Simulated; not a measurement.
**GaN (P6_3mc): La_Ga, q = +1**

How does the lattice of GaN (P6_3mc) respond to La_Ga at charge +1, and which states lie at the filling edge? The model is a cell of 72 host atoms with 1 Ga taken out and 1 La put in.

Method: plane-wave PAW DFT, r2SCAN; relaxation and single points of a defect supercell at fixed charge in a uniform background.

### Step 1. Starting point

The cell holds 72 atoms: 35 Ga, 36 N and 1 La. Its edges and angles: a = 9.550 Å, b = 9.550 Å, c = 10.368 Å, α = 90.0°, β = 90.0°, γ = 120.0°. It derives from GaN (space group P6_3mc). Nearest the centre at fractional (0.444, 0.556, 0.500): La34 at 0.00 Å, N11 at 1.95 Å, N43 at 1.95 Å, N35 at 1.95 Å, N40 at 1.95 Å, Ga9 at 3.18 Å, Ga13 at 3.18 Å, Ga41 at 3.18 Å. The cell carries charge +1.

Coordinates:

```xyz
72
Lattice="9.5498 0.0000 0.0000 -4.7749 8.2704 0.0000 0.0000 0.0000 10.3677" Properties=species:S:1:pos:R:3 pbc="T T T"
Ga    1.5916    0.9189    2.5873
Ga    0.0000    1.8379    5.1792
N     1.5916    0.9189    4.5405
N     0.0000    1.8379    1.9486
Ga    1.5916    0.9189    7.7711
Ga    0.0000    1.8379   10.3630
N     1.5916    0.9189    9.7243
N     0.0000    1.8379    7.1324
Ga    0.0000    3.6757    2.5873
Ga   -1.5916    4.5947    5.1792
N     0.0000    3.6757    4.5405
N    -1.5916    4.5947    1.9486
Ga    0.0000    3.6757    7.7711
Ga   -1.5916    4.5947   10.3630
N     0.0000    3.6757    9.7243
N    -1.5916    4.5947    7.1324
Ga   -1.5916    6.4325    2.5873
Ga   -3.1833    7.3515    5.1792
N    -1.5916    6.4325    4.5405
N    -3.1833    7.3515    1.9486
Ga   -1.5916    6.4325    7.7711
Ga   -3.1833    7.3515   10.3630
N    -1.5916    6.4325    9.7243
N    -3.1833    7.3515    7.1324
Ga    4.7749    0.9189    2.5873
Ga    3.1833    1.8379    5.1792
N     4.7749    0.9189    4.5405
N     3.1833    1.8379    1.9486
Ga    4.7749    0.9189    7.7711
Ga    3.1833    1.8379   10.3630
N     4.7749    0.9189    9.7243
N     3.1833    1.8379    7.1324
Ga    3.1833    3.6757    2.5873
La    1.5916    4.5947    5.1792
N     3.1833    3.6757    4.5405
N     1.5916    4.5947    1.9486
Ga    3.1833    3.6757    7.7711
Ga    1.5916    4.5947   10.3630
N     3.1833    3.6757    9.7243
N     1.5916    4.5947    7.1324
Ga    1.5916    6.4325    2.5873
Ga    0.0000    7.3515    5.1792
N     1.5916    6.4325    4.5405
N     0.0000    7.3515    1.9486
Ga    1.5916    6.4325    7.7711
Ga    0.0000    7.3515   10.3630
N     1.5916    6.4325    9.7243
N     0.0000    7.3515    7.1324
Ga    7.9582    0.9189    2.5873
Ga    6.3665    1.8379    5.1792
N     7.9582    0.9189    4.5405
N     6.3665    1.8379    1.9486
Ga    7.9582    0.9189    7.7711
Ga    6.3665    1.8379   10.3630
N     7.9582    0.9189    9.7243
N     6.3665    1.8379    7.1324
Ga    6.3665    3.6757    2.5873
Ga    4.7749    4.5947    5.1792
N     6.3665    3.6757    4.5405
N     4.7749    4.5947    1.9486
Ga    6.3665    3.6757    7.7711
Ga    4.7749    4.5947   10.3630
N     6.3665    3.6757    9.7243
N     4.7749    4.5947    7.1324
Ga    4.7749    6.4325    2.5873
Ga    3.1833    7.3515    5.1792
N     4.7749    6.4325    4.5405
N     3.1833    7.3515    1.9486
Ga    4.7749    6.4325    7.7711
Ga    3.1833    7.3515   10.3630
N     4.7749    6.4325    9.7243
N     3.1833    7.3515    7.1324
```

The host's dielectric constants go in as inputs: (5.83, 5.83, 6.02) for the electrons alone, (10.10, 10.10, 11.19) with the ions, computed on the host (DFPT, PBEsol, on the r2SCAN cell), and a cell off the functional's own equilibrium shifts the ionic part.

The cell's shortest repeat is 9.5 Å.

The run is spin-polarised, with the moment locked to 1 μB.

### Step 2. Geometry, r2SCAN

Random displacements of about 0.05 Å break the site symmetry at the start, so that the relaxation can reach a distorted minimum if there is one. Forces are taken at one point at (¼, ¼, ¼). The cell holds 1 electron fewer than the neutral one, with a uniform background that keeps it neutral on the whole. The electron count is odd, so at least one spin is unpaired; this run locks the moment at 1 μB.

Input file qp1_M1.relax/input.yaml:

```yaml
crystal:
  lattice:
    - [3.18327254, 0.0, 0.0]
    - [-1.59163627, 2.75679489, 0.0]
    - [0.0, 0.0, 5.18383161]
  atoms:
    - { symbol: Ga, position: [0.66666667, 0.33333333, 0.49910624] }
    - { symbol: Ga, position: [0.33333333, 0.66666667, 0.99910624] }
    - { symbol: "N", position: [0.66666667, 0.33333333, 0.87589376] }
    - { symbol: "N", position: [0.33333333, 0.66666667, 0.37589376] }
  supercell: [3, 3, 2]
  defects: [{ substitution: { at: 33, symbol: La } }]
total_charge: 1
basis:
  ecutwfc: 500
  xc_grid: 2
hamiltonian:
  xc: r2scan
  pseudopotentials: { kind: paw, paw: { folder: soft_1 } }
kpoints:
  mp_grid: { grid: [1, 1, 1], shift: [0.25, 0.25, 0.25] }
magnetization:
  spin_polarized: true
  initial_magnetization: 1
  spin_locking: { lock_magnetization: hard }
scf:
  occupations: { method: fixed }
  max_iter: 100
output:
  forces: true
  charged_corrections: { epsilon: [5.83, 5.83, 6.02], static_epsilon: [10.1, 10.1, 11.19] }
relax:
  f_tol: 0.02
  max_steps: 80
  random_displacement: { amplitude: 0.05, seed: 7900 }
checkpoint:
  write: "../qp1_M1.relax.run"
  compress: false
  write_wavefunctions: true
  write_every: 100000
```

Launch:

```
$ dft run input.yaml --threads 4 --pin off --max-ram 15073MiB --backend cpu --events-out ev --progress --plain --runs-dir out
```

Numbers of over 12 decimals in the logs are rounded to 6 here.

Output:

```text
[... repeated set-up lines and file paths are left out, and long positions are rounded to six places ...]
Warning: This run holds its total moment fixed (magnetization.spin_locking.lock_magnetization: hard) and mixes its density by anderson or broyden (scf.mixing.algorithm, typed or taken by auto). [...]
Engine: dft, aarch64-unknown-linux-gnu
Pseudopotentials: kind: paw
Pseudopotential: Ga, paw, valence charge 13, recommended cutoff 500 eV (meta_gga), soft_1/Ga.paw
Pseudopotential: N, paw, valence charge 5, recommended cutoff 500 eV (meta_gga), soft_1/N.paw
Pseudopotential: La, paw, valence charge 11, recommended cutoff 500 eV (meta_gga), soft_1/La.paw
Functional definition: r2SCAN
  parameter k0 = 0.174
  parameter k1 = 0.065
  parameter a1 = 4.9479
  exchange = r2scan_x(k0 = k0, k1 = k1, a1 = a1)
  correlation = r2scan_c
Crystal: 72 atoms, lattice volume = 818.845 Å³
Basis set: ecut = 500 eV, 20899 PW (Γ), exchange–correlation on 144×144×160 points (8 copies of the dense FFT grid, shifted against one another)
Bands: 395, of which v1, the nominal top of the filled ones, is band 323 counted from 1 (322 counted from 0)
Symmetry: 1 space group operations
k-points: 1
Non-local potential: Ga, projectors of the file, l = 0: 2, l = 1: 2, l = 2: 3, l = 3: 1
Non-local potential: N, projectors of the file, l = 0: 2, l = 1: 2, l = 2: 1
Non-local potential: La, projectors of the file, l = 0: 3, l = 1: 2, l = 2: 2, l = 3: 3
PAW form: soft (Blöchl's): semilocal exchange-correlation on the pseudo side does not see the compensation charge
PAW frozen core: Ga, regenerated for the run's functional (the file was generated under x = pbe(κ = 0.804, μ = 0.219515), c = pbe(β = 0.066725))
PAW frozen core: N, regenerated for the run's functional (the file was generated under x = pbe(κ = 0.804, μ = 0.219515), c = pbe(β = 0.066725))
PAW frozen core: La, regenerated for the run's functional (the file was generated under x = pbe(κ = 0.804, μ = 0.219515), c = pbe(β = 0.066725))
PAW one-centre angular grid: Ga, 590 points (default); XC on 160 Gauss nodes
PAW one-centre angular grid: N, 302 points (default); XC on 160 Gauss nodes
PAW one-centre angular grid: La, 974 points (default); XC on 160 Gauss nodes
Initial density: superposition of atomic densities (chi_scale 0.1, normalization cell, long waves kept (reshape's long-wave potential 0.16 eV rms))
Starting moments: Σ|m| = 1 μB on 72 of 72 sites
Initial wavefunctions: pseudopotential atomic-orbital guess
Functional: x = r2scan, c = r2scan; τ floored in thin density (d = 2e-4 eV/Å³)
SCF iter   1: F=—  HF=-152853.425036 eV  |F-HF|=—  |Δ(HF+E_count)|=         —  Δρ=6.12e-2 (↑6.07e-2 ↓6.12e-2)  dr2=1.20e2  dr2_τ=2.80e0  dr2_m=3.65e-2  M=1.000 μB ∫|m|=1.039 μB  β_m=1.20  ethr=3.10e-3  ⟨swp⟩=4.0  Hψ=2264  notcnv=0  defer=130
preconditioner: auto → Resta (q_TF=auto, 2.622 Å⁻¹)  ε∞=4.7  [insulator: Δε(μ)=0.050 eV  Ē_g=17.133 eV  n_scr=236 (ndim 8)  ℏωp=32.9 eV  f_vac=0.000  ε∞_Penn≈4.7]
spin=Collinear: Resta preconditioning applied to the charge; magnetization (m = ρ↑ − ρ↓) channel mixes plain (no charge-response kernel on spin).
SCF iter   2: F=—  HF=-152832.689262 eV  |F-HF|=—  |Δ(HF+E_count)|=    2.07e1  Δρ=3.94e-2 (↑3.94e-2 ↓3.89e-2)  dr2=4.63e1  dr2_τ=1.32e-1  dr2_m=2.09e-3  M=1.000 μB ∫|m|=1.213 μB  β_m=1.20  ethr=3.10e-3  ⟨swp⟩=3.0  Hψ=1523  notcnv=0  defer=139  κ⁻¹=1.0e0(r=1)
SCF iter   3: F=—  HF=-152827.576144 eV  |F-HF|=—  |Δ(HF+E_count)|=    5.11e0  Δρ=1.86e-2 (↑1.64e-2 ↓1.86e-2)  dr2=5.73e0  dr2_τ=6.21e-2  dr2_m=1.24e-1  M=1.000 μB ∫|m|=1.363 μB  β_m=1.20  ethr=3.10e-3  ⟨swp⟩=3.0  Hψ=1859  notcnv=0  defer=137  κ⁻¹=8.1e-2(r=2)
SCF iter   4: F=—  HF=-152827.546377 eV  |F-HF|=—  |Δ(HF+E_count)|=   2.98e-2  Δρ=1.21e-2 (↑1.19e-2 ↓1.21e-2)  dr2=2.89e0  dr2_τ=2.14e-2  dr2_m=5.28e-3  M=1.000 μB ∫|m|=1.199 μB  β_m=1.20  ethr=8.88e-4  ⟨swp⟩=2.0  Hψ=1188  notcnv=0  defer=141  κ⁻¹=1.3e-2(r=3)
SCF iter   5: F=—  HF=-152827.430210 eV  |F-HF|=—  |Δ(HF+E_count)|=   1.16e-1  Δρ=4.17e-3 (↑4.03e-3 ↓4.17e-3)  dr2=4.22e-1  dr2_τ=4.00e-3  dr2_m=3.15e-3  M=1.000 μB ∫|m|=1.189 μB  β_m=1.20  ethr=4.48e-4  ⟨swp⟩=2.5  Hψ=1311  notcnv=0  defer=141  κ⁻¹=2.6e-3(r=4)
SCF iter   6: F=—  HF=-152827.458514 eV  |F-HF|=—  |Δ(HF+E_count)|=   2.83e-2  Δρ=2.36e-3 (↑2.14e-3 ↓2.36e-3)  dr2=1.05e-1  dr2_τ=9.97e-4  dr2_m=2.78e-3  M=1.000 μB ∫|m|=1.150 μB  β_m=1.20  ethr=6.54e-5  ⟨swp⟩=2.0  Hψ=1511  notcnv=0  defer=141  κ⁻¹=1.1e-3(r=5)
SCF iter   7: F=—  HF=-152827.493210 eV  |F-HF|=—  |Δ(HF+E_count)|=   3.47e-2  Δρ=1.51e-3 (↑1.35e-3 ↓1.51e-3)  dr2=3.47e-2  dr2_τ=2.34e-4  dr2_m=1.15e-3  M=1.000 μB ∫|m|=1.127 μB  β_m=1.20  ethr=1.62e-5  ⟨swp⟩=3.0  Hψ=1309  notcnv=0  defer=141  κ⁻¹=1.4e-4(r=6)
SCF iter   8: F=—  HF=-152827.504005 eV  |F-HF|=—  |Δ(HF+E_count)|=   1.08e-2  Δρ=1.08e-3 (↑8.74e-4 ↓1.08e-3)  dr2=1.60e-2  dr2_τ=7.93e-5  dr2_m=2.54e-4  M=1.000 μB ∫|m|=1.129 μB  β_m=1.20  ethr=5.37e-6  ⟨swp⟩=2.5  Hψ=1308  notcnv=0  defer=141  κ⁻¹=6.7e-5(r=7)
SCF iter   9: F=—  HF=-152827.507130 eV  |F-HF|=—  |Δ(HF+E_count)|=   3.13e-3  Δρ=5.95e-4 (↑5.67e-4 ↓5.95e-4)  dr2=5.65e-3  dr2_τ=3.13e-5  dr2_m=1.01e-4  M=1.000 μB ∫|m|=1.130 μB  β_m=1.20  ethr=2.48e-6  ⟨swp⟩=2.0  Hψ=1307  notcnv=0  defer=141  κ⁻¹=1.6e-5(r=8)
SCF iter  10: F=—  HF=-152827.508507 eV  |F-HF|=—  |Δ(HF+E_count)|=   1.38e-3  Δρ=3.11e-4 (↑2.48e-4 ↓3.11e-4)  dr2=1.28e-3  dr2_τ=1.27e-5  dr2_m=1.17e-4  M=1.000 μB ∫|m|=1.132 μB  β_m=1.20  ethr=8.76e-7  ⟨swp⟩=3.0  Hψ=1442  notcnv=0  defer=141  κ⁻¹=7.8e-6(r=8)
SCF iter  11: F=—  HF=-152827.508853 eV  |F-HF|=—  |Δ(HF+E_count)|=   3.46e-4  Δρ=2.64e-4 (↑1.70e-4 ↓2.64e-4)  dr2=8.26e-4  dr2_τ=8.20e-6  dr2_m=7.15e-5  M=1.000 μB ∫|m|=1.133 μB  β_m=1.20  ethr=1.98e-7  ⟨swp⟩=2.5  Hψ=1305  notcnv=0  defer=141  κ⁻¹=7.3e-5(r=8)
SCF iter  12: F=—  HF=-152827.509028 eV  |F-HF|=—  |Δ(HF+E_count)|=   1.75e-4  Δρ=1.69e-4 (↑1.06e-4 ↓1.69e-4)  dr2=3.60e-4  dr2_τ=3.42e-6  dr2_m=2.68e-5  M=1.000 μB ∫|m|=1.132 μB  β_m=1.20  ethr=1.28e-7  ⟨swp⟩=2.5  Hψ=1616  notcnv=0  defer=141  κ⁻¹=3.3e-5(r=8)
SCF iter  13: F=—  HF=-152827.509071 eV  |F-HF|=—  |Δ(HF+E_count)|=   4.35e-5  Δρ=9.36e-5 (↑5.58e-5 ↓9.36e-5)  dr2=1.03e-4  dr2_τ=9.76e-7  dr2_m=7.92e-6  M=1.000 μB ∫|m|=1.131 μB  β_m=1.20  ethr=5.58e-8  ⟨swp⟩=2.0  Hψ=1303  notcnv=0  defer=141  κ⁻¹=1.2e-4(r=8)
SCF iter  14: F=—  HF=-152827.509086 eV  |F-HF|=—  |Δ(HF+E_count)|=   1.53e-5  Δρ=6.12e-5 (↑3.23e-5 ↓6.12e-5)  dr2=3.53e-5  dr2_τ=4.42e-7  dr2_m=4.43e-6  M=1.000 μB ∫|m|=1.131 μB  β_m=1.20  ethr=1.60e-8  ⟨swp⟩=3.0  Hψ=1306  notcnv=0  defer=141  κ⁻¹=1.2e-4(r=8)
[...]
relax step   6: F+E_penalty+E_count = -152835.17512730 eV  Δ(F+E_penalty+E_count) = -6.196e-3 eV  max|allowed force component| = 6.463e-2 eV/Å  Δτ_max = 0.0195 Å  (9 SCF iters, dr2 threshold 3.71e-6 eV, accepted)
relax step   7: F+E_penalty+E_count = -152835.15239276 eV  Δ(F+E_penalty+E_count) = +2.273e-2 eV  max|allowed force component| = 5.059e-1 eV/Å  Δτ_max = 0.1447 Å  (13 SCF iters, dr2 threshold 4.43e-7 eV, rejected (line search))
relax step   8: F+E_penalty+E_count = -152835.18027291 eV  Δ(F+E_penalty+E_count) = -5.146e-3 eV  max|allowed force component| = 3.992e-2 eV/Å  Δτ_max = 0.0415 Å  (14 SCF iters, accepted)
relax step   9: F+E_penalty+E_count = -152835.18138326 eV  Δ(F+E_penalty+E_count) = -1.110e-3 eV  max|allowed force component| = 5.201e-2 eV/Å  Δτ_max = 0.0458 Å  (12 SCF iters, accepted)
relax step  10: F+E_penalty+E_count = -152835.18197927 eV  Δ(F+E_penalty+E_count) = -5.960e-4 eV  max|allowed force component| = 1.429e-2 eV/Å  Δτ_max = 0.0073 Å  (9 SCF iters, dr2 threshold 1.03e-6 eV, accepted)
iter 1 solved again at ethr=8.46e-12 eV; its pass at ethr=3.10e-3 eV (dr2=5.45e-8 eV) is discarded
SCF iter   1: F=—  HF=-152835.181979 eV  |F-HF|=—  |Δ(HF+E_count)|=         —  Δρ=1.93e-6 (↑1.34e-6 ↓1.93e-6)  dr2=5.46e-8  dr2_τ=8.03e-10  dr2_m=3.50e-9  M=1.000 μB ∫|m|=1.208 μB  β_m=1.20  ethr=8.46e-12  ⟨swp⟩=1.0  Hψ=1998  notcnv=0  defer=132
SCF iter   2: F=-152835.181979 eV  HF=-152835.181979 eV  |F-HF|=5.95e-8  |Δ(HF+E_count)|=   6.25e-8  Δρ=1.18e-6 (↑1.06e-6 ↓1.18e-6)  dr2=2.60e-8  dr2_τ=2.29e-10  dr2_m=2.26e-10  M=1.000 μB ∫|m|=1.208 μB  ethr=8.46e-12  ⟨swp⟩=1.5  Hψ=2101  notcnv=0
SCF 11 converged in 2 iterations: F = -152835.181979 eV  dr2 = 2.60e-8
relax step  11: F+E_penalty+E_count = -152835.18197929 eV  Δ(F+E_penalty+E_count) = -2.197e-8 eV  max|allowed force component| = 1.433e-2 eV/Å  Δτ_max = 0.0000 Å  (2 SCF iters, accepted)
NSCF: frozen V_eff on 1 k-points
the band table was solved once a step of the walk had ended and its energy, with any forces and stress, was formed, with the checks that follow a solve (3007 applications of the Hamiltonian). They found nothing against the state; [...]
iter 1 solved again at ethr=4.03e-12 eV; its pass at ethr=3.10e-3 eV (dr2=2.60e-8 eV) is discarded
SCF iter   1: F=—  HF=-152835.181979 eV  |F-HF|=—  |Δ(HF+E_count)|=         —  Δρ=1.18e-6 (↑1.06e-6 ↓1.18e-6)  dr2=2.60e-8  dr2_τ=2.29e-10  dr2_m=2.27e-10  M=1.000 μB ∫|m|=1.208 μB  β_m=1.20  ethr=4.03e-12  ⟨swp⟩=2.0  Hψ=2581  notcnv=0
SCF iter   2: F=-152835.181979 eV  HF=-152835.181979 eV  |F-HF|=3.74e-8  |Δ(HF+E_count)|=   3.37e-8  Δρ=8.47e-7 (↑8.47e-7 ↓8.22e-7)  dr2=1.09e-8  dr2_τ=1.37e-10  dr2_m=7.02e-11  M=1.000 μB ∫|m|=1.208 μB  ethr=4.03e-12  ⟨swp⟩=3.0  Hψ=1766  notcnv=0
SCF 12 converged in 2 iterations: F = -152835.181979 eV  dr2 = 1.09e-8
NSCF: frozen V_eff on 1 k-points
the band table was solved once a step of the walk had ended and its energy, with any forces and stress, was formed, with the checks that follow a solve (2192 applications of the Hamiltonian). They found nothing against the state; [...]
SCF converged after 2 iterations
Stability not checked: this state was not tested for a lower state beside it, because the mixer in use, unlike msr1, does not test its closes by its own steps (another_mixer; see scf.mixing.algorithm and scf.lower_state_search)
Magnetization: 1.0000 μB (323.0000 up, 322.0000 down)
Absolute magnetization: 1.2110 μB (∫|ρ↑−ρ↓|, with the PAW one-centre terms)
Spin contamination: 0.0054 ħ² per cell (⟨S²⟩ above its minimum at these occupations)
Per-site moments (μB) at R_I (Å): [(-5.508049389537164e-5, 0.798353), (0.00166647, 0.786568), (0.00116993, 0.801247), [... 69 left out ...]
Free energy (F): -152835.181979 eV
Harris-Foulkes:  -152835.181979 eV  (|F-HF|=3.74e-8)
Internal energy: -152835.181979 eV  (E = F + TS)
E sigma→0 (E₀):  -152835.181979 eV
Fermi energy:    9.538292 (↑ 9.496428, ↓ 9.538292) eV
--- Per-component energies (eV) ---
  E_band       = -371.646308
  E_kinetic    = 8744.061211
  E_local      = -50266.110887  (includes V_loc(G=0)·N_el)
  E_nonlocal   = -1734.313769
  E_hartree    = 31832.342359
  E_xc         = -4249.236056
  E_vxc        = -5142.003795  (∫ρ·V_xc dr)
  E_paw        = -80518.374135  (= ΣΔE_a)
  E_vpaw       = -15917.751777  (= ΣTr[D̂ρ^β])
  E_aug_tail   = 0.000859  (compensation charges beyond the density's cutoff)
  E_vtau       = 279.787215  (kinetic-family band-sum trace: ∫τ·v_τ [+ j·A + Jᵃ·Aᵃ] dr)
  E_ewald      = -56619.698165
  E_core_change = -23.853397  (= ΣΔE_core)
  E_smearing   = -0.000000  (= −TS)
  E_closure    = -0.000000  (closes the sum)
  E_deformation_potential = 18.569232  (in the stress; not in F)
  Σ components = -152835.181979   (vs F -152835.181979, Δ=0.00e0)
--- Forces (eV/Å), atoms counted from 1 ---
  atom   1  Ga    -0.00032388     0.00050217     0.00120672
  atom   2  Ga     0.00343119     0.01436368    -0.00211940
  [... 6 atoms left out ...]
  atom   9  Ga    -0.00110772     0.00135724     0.00619925
  [... 1 atom left out ...]
  atom  11  N     -0.00380436    -0.00162049    -0.00130683
  [... 1 atom left out ...]
  atom  13  Ga     0.00296401    -0.00109621    -0.00305677
  [... 19 atoms left out ...]
  atom  33  Ga    -0.00007250     0.00160202     0.00210487
  atom  34  La    -0.01135237     0.00633093     0.00327710
  atom  35  N      0.00148341    -0.00250551     0.00228594
  [... 4 atoms left out ...]
  atom  40  N      0.00298799    -0.00676437     0.00055792
  atom  41  Ga     0.00402655    -0.00171954    -0.00845376
  [... 1 atom left out ...]
  atom  43  N      0.00421456    -0.00654524    -0.00124814
  [... 1 atom left out ...]
  atom  45  Ga    -0.00120560     0.00124840     0.00172327
  [... 27 atoms left out ...]
  max |Σ_I F_I| component: 6.39e-3 eV/Å
--- Charged-cell corrections in eV (Makov–Payne, q = +1.000 e, ε = [10.100, 10.100, 11.190]) ---
  F (periodic)     = -152835.181979  (uncorrected; the corrections below are reported, never added to it)
  E_corr1          = +0.209877  (monopole, q²α_M/2ε̄L, of the cell on which ε is isotropic)
  F Makov-Payne    = -152834.972102  (F + E_corr1; no measured alignment; for a localised charge, not one spread in a band: unchecked)
  no potential alignment in this run, which stands beside a crystal: run the host's input off dft write-host-input, and read the two finished runs by dft place-levels (neither reads a slab, a wire or a sheet, whose cell leaves a vacuum)
--- Band table (eV) ---
  k-point 0 ↑: bands = ["-21.4761", "-7.5839", "-7.1919", "-6.9574", [... 387 left out ...] "18.6455", "18.6753", "18.7208", "18.7585"]
  k-point 0 ↓: bands = ["-21.4169", "-7.2993", "-7.0833", "-6.8969", [... 387 left out ...] "18.6557", "18.6875", "18.7346", "18.7662"]
--- Relaxed structure (11 steps of the walk, 10 accepted, 0 SCFs on fresh bases) ---
  F+E_penalty+E_count = -152835.18197929 eV   max|allowed force component| = 1.433e-2 eV/Å
  atoms:
    - { symbol: Ga, position: [0.222438, 0.111165, 0.248714] }
    - { symbol: Ga, position: [0.104622, 0.218210, 0.501110] }
    [... 6 atoms left out ...]
    - { symbol: Ga, position: [0.214771, 0.441240, 0.243065] }
    [... 1 atom left out ...]
    - { symbol: N, position: [0.190125, 0.431522, 0.428835] }
    [... 1 atom left out ...]
    - { symbol: Ga, position: [0.219396, 0.444550, 0.757364] }
    [... 19 atoms left out ...]
    - { symbol: Ga, position: [0.562538, 0.438318, 0.237073] }
    - { symbol: La, position: [0.453350, 0.545481, 0.490025] }
    - { symbol: N, position: [0.583741, 0.417402, 0.422587] }
    [... 4 atoms left out ...]
    - { symbol: N, position: [0.443697, 0.557140, 0.712020] }
    - { symbol: Ga, position: [0.559131, 0.785551, 0.243559] }
    [... 1 atom left out ...]
    - { symbol: N, position: [0.568368, 0.809011, 0.429187] }
    [... 1 atom left out ...]
    - { symbol: Ga, position: [0.556241, 0.781341, 0.757283] }
    [... 27 atoms left out ...]
```

The job ended after 16 min (4 threads of Arm Neoverse V1, shared host; peak memory 5 GiB).

The steps of the relaxation:

```tsv
step	energy less that of the first step (eV)	largest force component (eV/Å)
1	0.0000	9.2315
2	-5.5858	4.0020
3	-7.5353	0.9708
4	-7.5890	0.5744
5	-7.6598	0.1870
6	-7.6660	0.0646
7	-7.6433	0.5059
8	-7.6712	0.0399
9	-7.6723	0.0520
10	-7.6729	0.0143
11	-7.6729	0.0143
```

Relaxation step 7 was tried and not accepted.

The atoms that moved most (Å, from the sites as typed, ahead of the random displacement, the mean shift of all atoms taken out):

```tsv
atom	dx	dy	dz	length
N35	0.395	-0.225	-0.158	0.481
N11	-0.249	-0.108	-0.093	0.287
N43	-0.031	0.257	-0.089	0.274
N40	-0.018	0.012	0.251	0.252
La34	0.129	-0.085	-0.097	0.183
Ga33	0.092	-0.052	-0.128	0.166
Ga58	0.114	0.008	0.018	0.116
Ga26	0.052	-0.101	0.018	0.115
```

The largest force component ends at 0.0143 eV/Å, within the tolerance of 0.02 eV/Å. The energy fell by 7.67 eV, counted from the randomly displaced start.

Neighbours of La34 at the end:

```tsv
atom	distance (Å)
N35	2.249
N11	2.274
N43	2.275
N40	2.308
N36	3.043
Ga26	3.161
Ga58	3.172
Ga33	3.175
Ga2	3.235
```

(Continued in part 2 of 2.)

[Logs are printed without paths, hosts, clocks, repeated set-up lines and the standing remarks that a program may print on its own settings, such as how far it seeks lower states.]

[Hosts, paths, dates, database ids (printed as entryN), source tags and the programs' standing remarks are cut or masked in the printed files.]

[A defect's name tells the site on which it was built; relaxed atoms can leave that site.]

[For some hosts the program warned that the k-mesh of the response run may be too coarse for force constants and the static dielectric constant; such warnings are not shown here.]
